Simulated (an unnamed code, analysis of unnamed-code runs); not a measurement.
## FeSO4 (Pnma): a line between two Fe sites for an added hole

Question: does an added hole stay on the Fe atom where it is started in FeSO4 (Pnma), and if so, how high is the barrier for a hop to another Fe site nearby? Model: a cell of 48 host atoms.

Calculated with the unnamed code; plane-wave PAW DFT, PBEsol+U; relaxation of all atoms of a supercell at fixed charge in a uniform background; PAW set soft_1.

### 1. The structure

The cell holds 48 atoms: 8 Fe, 8 S and 32 O. Its edges and angles: a = 8.316 Å, b = 9.992 Å, c = 11.064 Å, α = 46.2°, β = 60.1°, γ = 73.7°. It derives from FeSO4 (space group Pnma). Nearest the centre at fractional (0.250, 0.250, 0.750): O35 at 1.42 Å, O43 at 1.42 Å, S9 at 2.30 Å, S13 at 2.30 Å, O21 at 2.38 Å, O17 at 2.38 Å, Fe7 at 2.41 Å, Fe8 at 2.41 Å.

Hubbard terms: Fe d 4.0 eV. They were chosen, not fitted, to curb self-interaction in the shells named, the trial site's among them. The two sites are Fe8 and Fe7. The cell's shortest repeat is 8.3 Å. The host's moments were started antiferromagnetic in the unit cell, high spin; both sites carry the same spin direction.

### 2. The cell without the carrier

The neutral cell is relaxed first, from small random displacements, so that bond lengths and moments with the carrier can be set beside those of a relaxed cell without it.

Input file neutral.relax/input.yaml:

```yaml
crystal:
  lattice:
    - [2.6e-07, 6.77286251, 4.82609094]
    - [8.74934011, 3.3e-07, 4.82609094]
    - [8.74934037, 6.77286284, 0.0]
  atoms:
    - { symbol: Fe, position: [0.25, 0.25, 0.25], spin: 4.0 }
    - { symbol: Fe, position: [0.75, 0.75, 0.75], spin: 4.0 }
    - { symbol: Fe, position: [0.25, 0.75, 0.25], spin: 4.0 }
    - { symbol: Fe, position: [0.75, 0.25, 0.75], spin: 4.0 }
    - { symbol: Fe, position: [0.0, 0.5, 0.0], spin: -4.0 }
    - { symbol: Fe, position: [0.5, 0.0, 0.5], spin: -4.0 }
    - { symbol: Fe, position: [0.0, 0.0, 0.0], spin: -4.0 }
    - { symbol: Fe, position: [0.5, 0.5, 0.5], spin: -4.0 }
    - { symbol: S, position: [0.225006, 0.297902, 0.524994] }
    - { symbol: S, position: [0.725006, 0.797902, 0.024994] }
    - { symbol: S, position: [0.297902, 0.725006, 0.952098] }
    - { symbol: S, position: [0.797902, 0.225006, 0.452098] }
    - { symbol: S, position: [0.274994, 0.202098, 0.975006] }
    - { symbol: S, position: [0.774994, 0.702098, 0.475006] }
    - { symbol: S, position: [0.202098, 0.774994, 0.547902] }
    - { symbol: S, position: [0.702098, 0.274994, 0.047902] }
    - { symbol: O, position: [0.05077, 0.179684, 0.69923] }
    - { symbol: O, position: [0.55077, 0.679684, 0.19923] }
    - { symbol: O, position: [0.179684, 0.55077, 0.070316] }
    - { symbol: O, position: [0.679684, 0.05077, 0.570316] }
    - { symbol: O, position: [0.44923, 0.320316, 0.80077] }
    - { symbol: O, position: [0.94923, 0.820316, 0.30077] }
    - { symbol: O, position: [0.320316, 0.94923, 0.429684] }
    - { symbol: O, position: [0.820316, 0.44923, 0.929684] }
    - { symbol: O, position: [0.315699, 0.21619, 0.434301] }
    - { symbol: O, position: [0.815699, 0.71619, 0.934301] }
    - { symbol: O, position: [0.21619, 0.815699, 0.03381] }
    - { symbol: O, position: [0.71619, 0.315699, 0.53381] }
    - { symbol: O, position: [0.184301, 0.28381, 0.065699] }
    - { symbol: O, position: [0.684301, 0.78381, 0.565699] }
    - { symbol: O, position: [0.28381, 0.684301, 0.46619] }
    - { symbol: O, position: [0.78381, 0.184301, 0.96619] }
    - { symbol: O, position: [0.197852, 0.640766, 0.734198] }
    - { symbol: O, position: [0.697852, 0.140766, 0.234198] }
    - { symbol: O, position: [0.140766, 0.197852, 0.927184] }
    - { symbol: O, position: [0.640766, 0.697852, 0.427184] }
    - { symbol: O, position: [0.484198, 0.677184, 0.947852] }
    - { symbol: O, position: [0.984198, 0.177184, 0.447852] }
    - { symbol: O, position: [0.177184, 0.484198, 0.390766] }
    - { symbol: O, position: [0.677184, 0.984198, 0.890766] }
    - { symbol: O, position: [0.302148, 0.859234, 0.765802] }
    - { symbol: O, position: [0.802148, 0.359234, 0.265802] }
    - { symbol: O, position: [0.359234, 0.302148, 0.572816] }
    - { symbol: O, position: [0.859234, 0.802148, 0.072816] }
    - { symbol: O, position: [0.015802, 0.822816, 0.552148] }
    - { symbol: O, position: [0.515802, 0.322816, 0.052148] }
    - { symbol: O, position: [0.322816, 0.015802, 0.109234] }
    - { symbol: O, position: [0.822816, 0.515802, 0.609234] }
basis:
  ecutwfc: 420
  xc_grid: 2
hamiltonian:
  xc: pbesol
  hubbard:
    sites: [{ species: Fe, l: d, u_eff: 4.0 }]
    projectors: ortho-atomic
  pseudopotentials: { kind: paw, paw: { folder: soft_1 }, xc_functional: pbe }
kpoints:
  mp_grid: { grid: [1, 1, 1] }
magnetization:
  spin_polarized: true
  initial_magnetization: 0
  spin_locking: { lock_magnetization: hard }
scf:
  occupations: { method: fermi_dirac, width: 0.01 }
  max_iter: 120
  lower_state_search: "off"
output:
  forces: true
relax:
  f_tol: 0.02
  max_steps: 70
  random_displacement: { amplitude: 0.04, seed: 6181 }
checkpoint:
  write: "../neutral.relax.run"
  compress: false
  write_wavefunctions: true
  write_every: 100000
```

Command:

```sh
dft run input.yaml --threads 8 --pin off --max-ram 18841MiB --backend cpu --events-out ev --progress --plain --runs-dir out
```

Numbers of over 12 decimals in the logs are rounded to 6 here.

The log of the run:

```text
[... repeated set-up lines and file paths are left out, and long positions are rounded to six places ...]
Engine: dft, aarch64-unknown-linux-gnu
Pseudopotentials: kind: paw
Pseudopotential: Fe, paw, valence charge 16, recommended cutoff 420 eV (normal), soft_1/Fe.paw
Pseudopotential: S, paw, valence charge 6, recommended cutoff 420 eV (normal), soft_1/S.paw
Pseudopotential: O, paw, valence charge 6, recommended cutoff 420 eV (normal), soft_1/O.paw
Functional definition: PBEsol
  exchange = pbesol_x
  correlation = pbesol_c
Crystal: 48 atoms, lattice volume = 571.970 Å³
Basis set: ecut = 420 eV, 11187 PW (Γ), exchange–correlation on 120×144×150 points (8 copies of the dense FFT grid, shifted against one another)
Bands: 232, of which v1, the nominal top of the filled ones, is band 184 counted from 1 (183 counted from 0)
Symmetry: 1 space group operations
k-points: 1
Non-local potential: Fe, projectors of the file, l = 0: 3, l = 1: 2, l = 2: 3, l = 3: 1
Non-local potential: S, projectors of the file, l = 0: 2, l = 1: 2, l = 2: 1
Non-local potential: O, projectors of the file, l = 0: 2, l = 1: 2, l = 2: 1
PAW form: soft (Blöchl's): semilocal exchange-correlation on the pseudo side does not see the compensation charge
PAW frozen core: Fe, regenerated for the run's functional, and the local potential with it (the file was generated under x = pbe(κ = 0.804, μ = 0.219515), c = pbe(β = 0.066725))
PAW frozen core: S, regenerated for the run's functional, and the local potential with it (the file was generated under x = pbe(κ = 0.804, μ = 0.219515), c = pbe(β = 0.066725))
[...]
[... 5 atoms left out ...]
  atom  27  O     -0.00087610     0.00129168    -0.00141560
  [... 3 atoms left out ...]
  atom  31  O     -0.00084471    -0.00175336     0.00013980
  [... 3 atoms left out ...]
  atom  35  O     -0.00451382     0.00327357    -0.00696304
  [... 7 atoms left out ...]
  atom  43  O      0.00383243    -0.00001761     0.00328474
[...]
max |Σ_I F_I| component: 5.76e-6 eV/Å
--- Band table (eV) ---
  k-point 0 ↑: bands = ["-82.2245", "-82.2236", "-82.2230", "-82.2225", [... 224 left out ...] "14.3788", "14.5776", "14.5865", "14.6647"]
  k-point 0 ↓: bands = ["-82.2248", "-82.2240", "-82.2226", "-82.2223", [... 224 left out ...] "14.3790", "14.5776", "14.5866", "14.6648"]
Occupation matrices written to <dir>
--- Relaxed structure (5 steps of the walk, 5 accepted, 0 SCFs on fresh bases) ---
  F+E_penalty+E_count = -60590.21795858 eV   max|allowed force component| = 1.242e-2 eV/Å
  atoms:
    - { symbol: Fe, position: [0.251034, 0.250485, 0.249272] }
    - { symbol: Fe, position: [0.751048, 0.750380, 0.749311] }
[...]
- { symbol: Fe, position: [0.001012, 0.000647, -0.000845] }
    - { symbol: Fe, position: [0.501050, 0.500679, 0.499017] }
    - { symbol: S, position: [0.226026, 0.299008, 0.524088] }
[...]
- { symbol: S, position: [0.275914, 0.202329, 0.974145] }
[...]
- { symbol: O, position: [0.051982, 0.180439, 0.698118] }
[...]
- { symbol: O, position: [0.449981, 0.320814, 0.800103] }
[...]
- { symbol: O, position: [0.218387, 0.816809, 0.031751] }
    [... 3 atoms left out ...]
    - { symbol: O, position: [0.283611, 0.684513, 0.466530] }
    [... 3 atoms left out ...]
    - { symbol: O, position: [0.141883, 0.198229, 0.926048] }
    [... 7 atoms left out ...]
    - { symbol: O, position: [0.359920, 0.303290, 0.572196] }
    [... 5 atoms left out ...]
[key lines of the parts left out:]
SCF converged after 5 iterations
Magnetization: 0.0000 μB (184.0000 up, 184.0000 down)
Free energy (F): -60590.217959 eV
Fermi energy:    7.487462 (↑ 7.487377, ↓ 7.487547) eV
```

Run time: 29 s. Hardware: 8 threads of Arm Neoverse V2, shared host; peak memory 1.2 GiB; 3.5 min of CPU time.

The largest displacement from an ideal site is 0.010 Å.

### 3. The hole on the first site

The nearest neighbour or neighbours of the site start displaced and the site's starting moment is changed by the carrier's spin, since a carrier doesn't trap itself in the undistorted lattice.

Input file A.relax/input.yaml:

```yaml
crystal:
  lattice:
    - [2.6e-07, 6.77286251, 4.82609094]
    - [8.74934011, 3.3e-07, 4.82609094]
    - [8.74934037, 6.77286284, 0.0]
  atoms:
    - { symbol: Fe, position: [0.251034, 0.250485, 0.249272], spin: 4.0 }
    - { symbol: Fe, position: [0.751048, 0.75038, 0.749311], spin: 4.0 }
    - { symbol: Fe, position: [0.250982, 0.750612, 0.249156], spin: 4.0 }
    - { symbol: Fe, position: [0.751024, 0.250555, 0.749132], spin: 4.0 }
    - { symbol: Fe, position: [0.001154, 0.500638, -0.00083], spin: -4.0 }
    - { symbol: Fe, position: [0.501143, 0.000549, 0.499213], spin: -4.0 }
    - { symbol: Fe, position: [0.001012, 0.000647, -0.000845], spin: -4.0 }
    - { symbol: Fe, position: [0.50105, 0.500679, 0.499017], spin: -5.0 }
    - { symbol: S, position: [0.226026, 0.299008, 0.524088] }
    - { symbol: S, position: [0.726151, 0.798916, 0.024151] }
    - { symbol: S, position: [0.299397, 0.725733, 0.950762] }
    - { symbol: S, position: [0.799425, 0.225674, 0.450758] }
    - { symbol: S, position: [0.275914, 0.202329, 0.974145] }
    - { symbol: S, position: [0.775903, 0.702172, 0.474252] }
    - { symbol: S, position: [0.202674, 0.775581, 0.547515] }
    - { symbol: S, position: [0.702669, 0.275403, 0.047662] }
    - { symbol: O, position: [0.051982, 0.180439, 0.698118] }
    - { symbol: O, position: [0.549818, 0.672521, 0.211339] }
    - { symbol: O, position: [0.180813, 0.551702, 0.069358] }
    - { symbol: O, position: [0.680974, 0.051587, 0.56931] }
    - { symbol: O, position: [0.452223, 0.328725, 0.786935] }
    - { symbol: O, position: [0.949937, 0.82073, 0.300202] }
    - { symbol: O, position: [0.321344, 0.949568, 0.428897] }
    - { symbol: O, position: [0.821216, 0.449469, 0.929067] }
    - { symbol: O, position: [0.317063, 0.217872, 0.433153] }
    - { symbol: O, position: [0.817073, 0.717802, 0.933206] }
    - { symbol: O, position: [0.218387, 0.816809, 0.031751] }
    - { symbol: O, position: [0.708181, 0.325241, 0.530221] }
    - { symbol: O, position: [0.185084, 0.283368, 0.065188] }
    - { symbol: O, position: [0.685011, 0.783196, 0.565301] }
    - { symbol: O, position: [0.293655, 0.67592, 0.468151] }
    - { symbol: O, position: [0.783623, 0.184421, 0.96658] }
    - { symbol: O, position: [0.198379, 0.641685, 0.733814] }
    - { symbol: O, position: [0.698546, 0.141468, 0.233892] }
    - { symbol: O, position: [0.141883, 0.198229, 0.926048] }
    - { symbol: O, position: [0.635038, 0.68828, 0.429637] }
    - { symbol: O, position: [0.48568, 0.677642, 0.946482] }
    - { symbol: O, position: [0.985709, 0.177717, 0.446504] }
    - { symbol: O, position: [0.177892, 0.485276, 0.390156] }
    - { symbol: O, position: [0.678115, 0.985215, 0.890184] }
    - { symbol: O, position: [0.30367, 0.859669, 0.764474] }
    - { symbol: O, position: [0.803715, 0.359562, 0.264461] }
    - { symbol: O, position: [0.366763, 0.313024, 0.568749] }
    - { symbol: O, position: [0.860057, 0.803122, 0.072289] }
    - { symbol: O, position: [0.016383, 0.823753, 0.551811] }
    - { symbol: O, position: [0.516362, 0.323494, 0.052] }
    - { symbol: O, position: [0.32398, 0.015999, 0.108037] }
    - { symbol: O, position: [0.823973, 0.515863, 0.608158] }
total_charge: 1
basis:
  ecutwfc: 420
  xc_grid: 2
hamiltonian:
  xc: pbesol
  hubbard:
    sites: [{ species: Fe, l: d, u_eff: 4.0 }]
    projectors: ortho-atomic
  pseudopotentials: { kind: paw, paw: { folder: soft_1 }, xc_functional: pbe }
kpoints:
  mp_grid: { grid: [1, 1, 1] }
magnetization:
  spin_polarized: true
  initial_magnetization: -1
  spin_locking: { lock_magnetization: hard }
scf:
  occupations: { method: fermi_dirac, width: 0.01 }
  max_iter: 120
  lower_state_search: "off"
output:
  forces: true
relax:
  f_tol: 0.015
  max_steps: 70
  escape_saddle: false
checkpoint:
  write: "../A.relax.run"
  compress: false
  write_wavefunctions: true
  write_every: 100000
```

The log of the run:

```text
[...]
Crystal: 48 atoms, lattice volume = 571.970 Å³
Basis set: ecut = 420 eV, 11187 PW (Γ), exchange–correlation on 120×144×150 points (8 copies of the dense FFT grid, shifted against one another)
Bands: 232, of which v1, the nominal top of the filled ones, is band 184 counted from 1 (183 counted from 0)
Symmetry: 1 space group operations
[...]
k-points: 1
[...]
Starting moments: Σ|m| = 33 μB on 8 of 48 sites
[...]
SCF iter   1: F=—  HF=-60682.298237 eV  |F-HF|=—  |Δ(HF+E_count)|=         —  Δρ=2.73e-1 (↑2.62e-1 ↓2.73e-1)  dr2=1.32e3  dr2_m=1.30e2  M=-1.000 μB ∫|m|=7.257 μB  β_m=0.30  ethr=3.10e-3  ⟨swp⟩=6.0  Hψ=1973  notcnv=0  defer=32
[...]
SCF iter  30: F=-60595.697754 eV  HF=-60595.697754 eV  |F-HF|=1.58e-8  |Δ(HF+E_count)|=   1.54e-5  Δρ=2.29e-5 (↑2.29e-5 ↓2.02e-5)  dr2=3.64e-6  dr2_m=7.98e-7  M=-1.000 μB ∫|m|=32.045 μB  ethr=1.53e-9  ⟨swp⟩=2.5  Hψ=1849  notcnv=0
SCF 1 converged in 30 iterations: F = -60595.697754 eV  dr2 = 3.64e-6
[...]
relax step   1: F+E_penalty+E_count = -60595.69775354 eV  Δ(F+E_penalty+E_count) = +0.000e0 eV  max|allowed force component| = 1.576e0 eV/Å  Δτ_max = 0.0000 Å  (30 SCF iters, dr2 threshold 5.63e-6 eV, accepted)
[...]
relax step   2: F+E_penalty+E_count = -60595.95759435 eV  Δ(F+E_penalty+E_count) = -2.598e-1 eV  max|allowed force component| = 1.010e0 eV/Å  Δτ_max = 0.0274 Å  (5 SCF iters, dr2 threshold 1.00e-4 eV, accepted)
relax step   3: F+E_penalty+E_count = -60596.11692314 eV  Δ(F+E_penalty+E_count) = -1.593e-1 eV  max|allowed force component| = 1.618e-1 eV/Å  Δτ_max = 0.0382 Å  (9 SCF iters, dr2 threshold 6.38e-5 eV, accepted)
relax step   4: F+E_penalty+E_count = -60596.12095013 eV  Δ(F+E_penalty+E_count) = -4.027e-3 eV  max|allowed force component| = 5.559e-2 eV/Å  Δτ_max = 0.0108 Å  (11 SCF iters, dr2 threshold 1.64e-6 eV, accepted)
relax step   5: F+E_penalty+E_count = -60596.12236492 eV  Δ(F+E_penalty+E_count) = -1.415e-3 eV  max|allowed force component| = 3.469e-2 eV/Å  Δτ_max = 0.0059 Å  (15 SCF iters, accepted)
relax step   6: F+E_penalty+E_count = -60596.12307137 eV  Δ(F+E_penalty+E_count) = -7.065e-4 eV  max|allowed force component| = 2.476e-2 eV/Å  Δτ_max = 0.0068 Å  (11 SCF iters, accepted)
relax step   7: F+E_penalty+E_count = -60596.12323078 eV  Δ(F+E_penalty+E_count) = -1.594e-4 eV  max|allowed force component| = 9.928e-3 eV/Å  Δτ_max = 0.0027 Å  (7 SCF iters, dr2 threshold 2.39e-7 eV, accepted)
[...]
SCF iter   3: F=-60596.123231 eV  HF=-60596.123231 eV  |F-HF|=6.32e-8  |Δ(HF+E_count)|=   1.32e-7  Δρ=2.68e-6 (↑2.68e-6 ↓2.59e-6)  dr2=3.03e-8  dr2_m=1.70e-8  M=-1.000 μB ∫|m|=32.068 μB  ethr=9.74e-12  ⟨swp⟩=3.5  Hψ=1207  notcnv=0
SCF 8 converged in 3 iterations: F = -60596.123231 eV  dr2 = 3.03e-8
relax step   8: F+E_penalty+E_count = -60596.12323098 eV  Δ(F+E_penalty+E_count) = -2.003e-7 eV  max|allowed force component| = 9.919e-3 eV/Å  Δτ_max = 0.0000 Å  (3 SCF iters, accepted)
NSCF: frozen V_eff on 1 k-points
[...]
SCF converged after 3 iterations
Magnetization: -1.0000 μB (183.0000 up, 184.0000 down)
Absolute magnetization: 32.0799 μB (∫|ρ↑−ρ↓|, with the PAW one-centre terms)
[...]
Per-site moments (μB) at R_I (Å): [(3.385241, 0.828389), (3.385218, 0.828380), (3.385291, 0.831145), [... 45 left out ...]
Free energy (F): -60596.123231 eV
[...]
Internal energy: -60596.123231 eV  (E = F + TS)
E sigma→0 (E₀):  -60596.123231 eV
Fermi energy:    6.180540 (↑ 6.180521, ↓ 7.470371) eV
[...]
--- Forces (eV/Å), atoms counted from 1 ---
  atom   1  Fe     0.00104441     0.00103631    -0.00090868
  atom   2  Fe    -0.00071637    -0.00117041     0.00120399
  [... 4 atoms left out ...]
  atom   7  Fe     0.00008313    -0.00000441    -0.00009123
  atom   8  Fe     0.00021697     0.00003246    -0.00017272
  atom   9  S      0.00260730     0.00726295     0.00799198
  [... 3 atoms left out ...]
  atom  13  S     -0.00686627     0.00140235     0.00651871
  [... 3 atoms left out ...]
  atom  17  O      0.00086858    -0.00072466    -0.00088159
  [... 3 atoms left out ...]
  atom  21  O      0.00689839    -0.00247475    -0.00678890
  [... 5 atoms left out ...]
  atom  27  O      0.00045350    -0.00125374    -0.00177460
  [... 3 atoms left out ...]
  atom  31  O      0.00063290     0.00459068     0.00047162
  [... 3 atoms left out ...]
  atom  35  O     -0.00007676     0.00216938    -0.00284718
  [... 7 atoms left out ...]
  atom  43  O      0.00075220    -0.00659385    -0.00968582
  [... 5 atoms left out ...]
  max |Σ_I F_I| component: 1.85e-6 eV/Å
--- Band table (eV) ---
[...]
Occupation matrices written to <dir>
--- Relaxed structure (8 steps of the walk, 8 accepted, 0 SCFs on fresh bases) ---
  F+E_penalty+E_count = -60596.12323098 eV   max|allowed force component| = 9.919e-3 eV/Å
  atoms:
    - { symbol: Fe, position: [0.250487, 0.256137, 0.246718] }
    - { symbol: Fe, position: [0.751571, 0.745012, 0.751646] }
    [... 4 atoms left out ...]
    - { symbol: Fe, position: [0.001025, 0.000608, -0.000841] }
    - { symbol: Fe, position: [0.501038, 0.500612, 0.499137] }
    - { symbol: S, position: [0.225576, 0.305137, 0.520261] }
    [... 3 atoms left out ...]
    - { symbol: S, position: [0.273240, 0.207330, 0.968629] }
    [... 3 atoms left out ...]
    - { symbol: O, position: [0.055552, 0.184263, 0.696486] }
    [... 3 atoms left out ...]
    - { symbol: O, position: [0.446660, 0.329333, 0.787735] }
    [... 5 atoms left out ...]
    - { symbol: O, position: [0.220289, 0.819809, 0.029259] }
    [... 3 atoms left out ...]
    - { symbol: O, position: [0.289572, 0.678512, 0.468111] }
    [... 3 atoms left out ...]
    - { symbol: O, position: [0.136959, 0.202728, 0.923612] }
    [... 7 atoms left out ...]
    - { symbol: O, position: [0.360674, 0.316052, 0.566258] }
    [... 5 atoms left out ...]
```

Run time: 38 s. Hardware: 8 threads; peak memory 1.2 GiB; 4.6 min of CPU time.

The steps of the relaxation:

```csv
step,energy less that of the first step (eV),largest force component (eV/Å)
1,0.0000,1.5760
2,-0.2598,1.0101
3,-0.4192,0.1618
4,-0.4232,0.0556
5,-0.4246,0.0347
6,-0.4253,0.0248
7,-0.4255,0.0099
8,-0.4255,0.0099
```

The atoms that moved most (Å):

```csv
atom,dx,dy,dz,length
O40,0.031,0.046,-0.052,0.077
O47,-0.031,-0.046,0.052,0.075
O45,-0.067,0.010,-0.021,0.071
O38,0.065,-0.010,0.020,0.069
O36,-0.006,0.059,0.015,0.062
O43,0.005,-0.058,-0.015,0.060
S10,0.004,0.056,-0.012,0.057
S13,-0.005,-0.055,0.011,0.057
```

The moves above count from the input, in which the site's nearest neighbours were already displaced; the distances below compare with the cell without the carrier.

Distances from Fe8 without and with the hole:

```csv
atom,without (Å),with (Å)
O36,2.02,1.94
O43,2.02,1.94
O28,2.15,2.09
O31,2.16,2.09
O18,2.29,2.18
O21,2.29,2.18
```

The largest changes of the moments are -0.49 μB on Fe8, -0.06 μB on O36 and -0.06 μB on O43. The largest part sits on the chosen site.

[end of part 1 of 2]

[Logs are printed without paths, hosts, clocks, repeated set-up lines and the standing remarks that a program may print on its own settings, such as how far it seeks lower states.]

[Hosts, paths, dates, database ids (printed as entryN), source tags and the programs' standing remarks are cut or masked in the printed files.]
